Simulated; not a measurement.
# Bands, cutoff and cost in G0W0 for SbSI (Pna2_1), part 2 of 2

Wanted: a G0W0 gap for SbSI (Pna2_1) that is converged in bands and cutoff, or an estimate of the limit.

G0W0 on LDA, plane waves, PAW. Known limits of the many-body steps: not at the basis limit; no spin-orbit coupling; coarse k mesh.

So far. Step 4 (921 empty bands, screening to 100 eV): Against the run with 2×2×4 mesh, 428 empty bands, screening to 60 eV, the gap moves by +0.05 eV. Step 5 (Changing the k mesh: 2×2×2 mesh, 428 empty bands …): Against the run with 2×2×4 mesh, 428 empty bands, screening to 60 eV, the gap moves by −0.001 eV. A band edge is found at another k point on this mesh.

## (6) Changing the frequency model: 2×2×4 mesh, 428 empty bands, screening to 60 eV, plasmon pole

A plasmon pole stands in for the full frequency dependence of the screening; this run shows what that costs in accuracy.

input.yaml reads:

```yaml
crystal:
  lattice:
    - [9.150549, 0.0, 0.0]
    - [0.0, 10.702902, 0.0]
    - [0.0, 0.0, 4.14322]
  atoms:
    - { symbol: Sb, position: [0.604376, 0.377816, 0.281016] }
    - { symbol: Sb, position: [0.395624, 0.622184, 0.781016] }
    - { symbol: Sb, position: [0.895624, 0.877816, 0.781016] }
    - { symbol: Sb, position: [0.104376, 0.122184, 0.281016] }
    - { symbol: S, position: [0.350023, 0.459803, 0.267326] }
    - { symbol: S, position: [0.649977, 0.540197, 0.767326] }
    - { symbol: S, position: [0.149977, 0.959803, 0.767326] }
    - { symbol: S, position: [0.850023, 0.040197, 0.267326] }
    - { symbol: I, position: [0.009848, 0.68223, 0.260958] }
    - { symbol: I, position: [0.990152, 0.31777, 0.760958] }
    - { symbol: I, position: [0.490152, 0.18223, 0.760958] }
    - { symbol: I, position: [0.509848, 0.81777, 0.260958] }
kpoints:
  mp_grid: { grid: [2, 2, 4] }
hamiltonian:
  xc: lda
scf:
  occupations: { method: fixed }
gw:
  n_empty_bands: 428
  ecut_chi: 60
  qp_bands: [v4, c4]
  qp_kpoints: band_edges
  screening: { model: godby_needs }
```

The run is started by

```
$ dft run input.yaml --threads 24 --pin off --max-ram 82944MiB --backend cuda --events-out ev --progress --plain --runs-dir out --devices 1 --max-vram 78GiB
```

Numbers of over 12 decimals in the logs are rounded to 6 here.

Log:

```text
GPUs: using 1 of 1 available (devices: 1).
[...]
Crystal: 12 atoms, lattice volume = 405.776 Å³
Basis set: ecut = 420 eV, 7949 PW (Γ)
Bands: 92, of which v1, the nominal top of the filled ones, is band 76 counted from 1 (75 counted from 0)
Symmetry: 4 space group operations
[...]
k-points: 12 of 16 (time reversal used)
[...]
4    78      7.1132    -9.4814    -3.3055   -13.5525  0.7893     7.8828     7.8788  root
     4    79      7.3872   -10.0268    -3.2689   -14.1380  0.7877     8.2342     8.2294  root
[...]
11    77      7.3528    -9.3503    -3.3373   -13.4586  0.7893     8.1278     8.1238  root
    11    78      7.3528    -9.3503    -3.3373   -13.4586  0.7893     8.1278     8.1238  root
    11    79      7.4092    -9.3569    -3.3525   -13.4842  0.7891     8.1881     8.1840  root
    11    80      7.4092    -9.3569    -3.3525   -13.4842  0.7891     8.1881     8.1840  root
[key lines of the parts left out:]
SCF converged after 8 iterations
```

The job ended after 13 s (1 × NVIDIA GB200 (shared by 2 runs) with 24 threads of Arm Neoverse V2, shared host; peak memory 2.9 GiB; 93 s of CPU time).

Numbers from this step:

| Item | Value |
| --- | --- |
| bands summed | 504 |
| plasmon-pole fit frequency | 22.73 eV |
| RPA ε∞ on this mesh (eigenvalues) | 5.169, 8.100, 12.37 |
| plane waves in the screening matrix | 443 |
| G0W0 gap on the mesh | 2.405 eV |
| k of the valence top | 0, 0, 0.25 |
| k of the conduction bottom | -0.5, -0.5, 0 |
| starting gap on the mesh | 1.633 eV |
| least direct G0W0 gap on the computed points | 2.490 eV |

Against the run with 2×2×4 mesh, 428 empty bands, screening to 60 eV, the gap moves by +0.0001 eV.

## (7) Changing the files: 2×2×4 mesh, 428 empty bands, screening to 60 eV, hard PAW files

Other atomic data (hard PAW) test the pseudisation: the cutoff goes from 420 to 520 eV and the valence electrons from 152 to 176, which opens shells that were frozen.

Edit input.yaml of step 6 so:

```diff
@@ -22,2 +22,3 @@
   xc: lda
+  pseudopotentials: { kind: paw, source: dft }
 scf:
@@ -29,2 +30,2 @@
   qp_kpoints: band_edges
-  screening: { model: godby_needs }
+  screening: { model: contour_deformation }
```

Log:

```text
GPUs: using 1 of 1 available (devices: 1).
[...]
Crystal: 12 atoms, lattice volume = 405.776 Å³
Basis set: ecut = 520 eV, 10915 PW (Γ)
Bands: 106, of which v1, the nominal top of the filled ones, is band 88 counted from 1 (87 counted from 0)
Symmetry: 4 space group operations
[...]
k-points: 12 of 16 (time reversal used)
[...]
4    90      7.6441    -9.4773    -3.3452   -13.5478  0.7565     8.3811     8.3693  root
     4    91      7.9180   -10.0158    -3.3300   -14.1254  0.7528     8.7125     8.6976  root
[...]
11    89      7.8834    -9.3423    -3.3749   -13.4502  0.7557     8.6289     8.6162  root
    11    90      7.8834    -9.3423    -3.3749   -13.4502  0.7557     8.6289     8.6162  root
    11    91      7.9398    -9.3480    -3.3925   -13.4748  0.7550     8.6868     8.6739  root
    11    92      7.9398    -9.3480    -3.3925   -13.4748  0.7550     8.6868     8.6739  root
[key lines of the parts left out:]
SCF converged after 9 iterations
```

It took 20 s on 1 × NVIDIA GB200 (shared by 2 runs) with 24 threads; peak memory 3.4 GiB.

This step gave:

* bands summed: 516
* RPA ε∞ on this mesh (eigenvalues): 5.170, 8.105, 12.38
* plane waves in the screening matrix: 443
* G0W0 gap on the mesh: 2.404 eV
* k of the valence top: 0, 0, 0.25
* k of the conduction bottom: -0.5, -0.5, 0
* starting gap on the mesh: 1.632 eV
* least direct G0W0 gap on the computed points: 2.476 eV

Against the run with 2×2×4 mesh, 428 empty bands, screening to 60 eV, the gap moves by −0.0002 eV.

## (8) Convergence and cost

Times are wall times on 1 × NVIDIA GB200 (shared by 2 runs) with 24 threads of Arm Neoverse V2, shared host, good to a factor of about two.

```csv
mesh,files,frequency,bands summed,cutoff (eV),start (eV),G0W0 (eV),time,host memory (GiB)
2×2×4,default PAW,contour deformation,227,30,1.633,2.363,6.2 s,1.9
2×2×4,default PAW,contour deformation,504,60,1.633,2.405,12 s,2.9
2×2×4,default PAW,contour deformation,997,100,1.633,2.459,47 s,4.8
2×2×2,default PAW,contour deformation,504,60,1.621,2.403,5.5 s,2.3
2×2×4,default PAW,plasmon pole,504,60,1.633,2.405,13 s,2.9
2×2×4,hard PAW,contour deformation,516,60,1.632,2.404,20 s,3.4
```

The parts of the quasiparticle energy at the two band edges (eV; QP = start + Σx + Σc − Vxc):

```csv
run,edge,start,Σx,Σc,Vxc,Z,QP
227 bands,valence top,4.71,-16.99,2.05,-15.32,0.74,5.09
227 bands,conduction bottom,6.39,-9.28,-2.88,-13.22,0.77,7.45
504 bands,valence top,4.71,-16.99,1.68,-15.32,0.74,4.71
504 bands,conduction bottom,6.39,-9.28,-3.22,-13.22,0.77,7.12
997 bands,valence top,4.71,-16.99,1.39,-15.32,0.73,4.42
997 bands,conduction bottom,6.39,-9.28,-3.45,-13.22,0.77,6.88
```

 Where G0W0 reorders the edges (227 bands, 504 bands and 997 bands), the two states listed lie further apart at the start than the starting gap.

## (9) Outcome

- 227 bands, 30 eV: 2.363 eV
- 504 bands, 60 eV: 2.405 eV
- 997 bands, 100 eV: 2.459 eV
- estimated limit in bands and cutoff: 2.51 eV
- mesh and start: 2×2×4, LDA

In words: A line in one over the bands through the two highest rungs gives 2.51 eV, +0.06 eV from the top rung; the pair below gives 2.44 eV, so the estimate is still climbing. The rungs stand 0.15 eV (227 bands), 0.11 eV (504 bands) and 0.06 eV (997 bands) from it. From 227 to 997 bands the gap moves by +0.10 eV while the time grows 7.5-fold. Σc changes by −0.66 eV at the valence top and −0.57 eV at the conduction bottom, so the levels themselves move more than the gap between them. On the 2×2×2 mesh in place of 2×2×4 the gap differs by −0.001 eV, of which −0.01 eV is already in the start. The plasmon-pole model gives +0.0001 eV against contour deformation, 0 % of the correction, and saved no time in this program. Hard PAW files move the gap by −0.0002 eV at equal bands and cutoff, −0.0004 eV of it in the start. The 2×2×4 mesh misses a band edge: over a band path and its finer mesh (run apart) the LDA gap is 1.54 eV, so the G0W0 gap over the zone may lie about 0.09 eV below its value on the mesh. The 2×2×4 mesh is coarse for this cell (its supercell is 17 Å along the shortest edge). The RPA ε∞ on it, from the LDA start, is 5.16, 8.07 and 12.29; such meshes misread the long-range screening, most where the gap is narrow. The many-body steps are scalar-relativistic: spin-orbit coupling is not in them.

[Paths, hosts, dates, memory and timing lines, banners, echoed tables and standing remarks are left out of the program output.]

[Logs are printed without paths, hosts, clocks, repeated set-up lines and the standing remarks that a program may print on its own settings, such as how far it seeks lower states.]

[Runs of the session that timed out or met a known fault of the program may be left out.]

[Cells called generated may have been cut or substituted from an entry of the Crystallography Open Database or the Materials Project.]

[Hosts, paths, dates, database ids (printed as entryN), source tags and the programs' standing remarks are cut or masked in the printed files.]
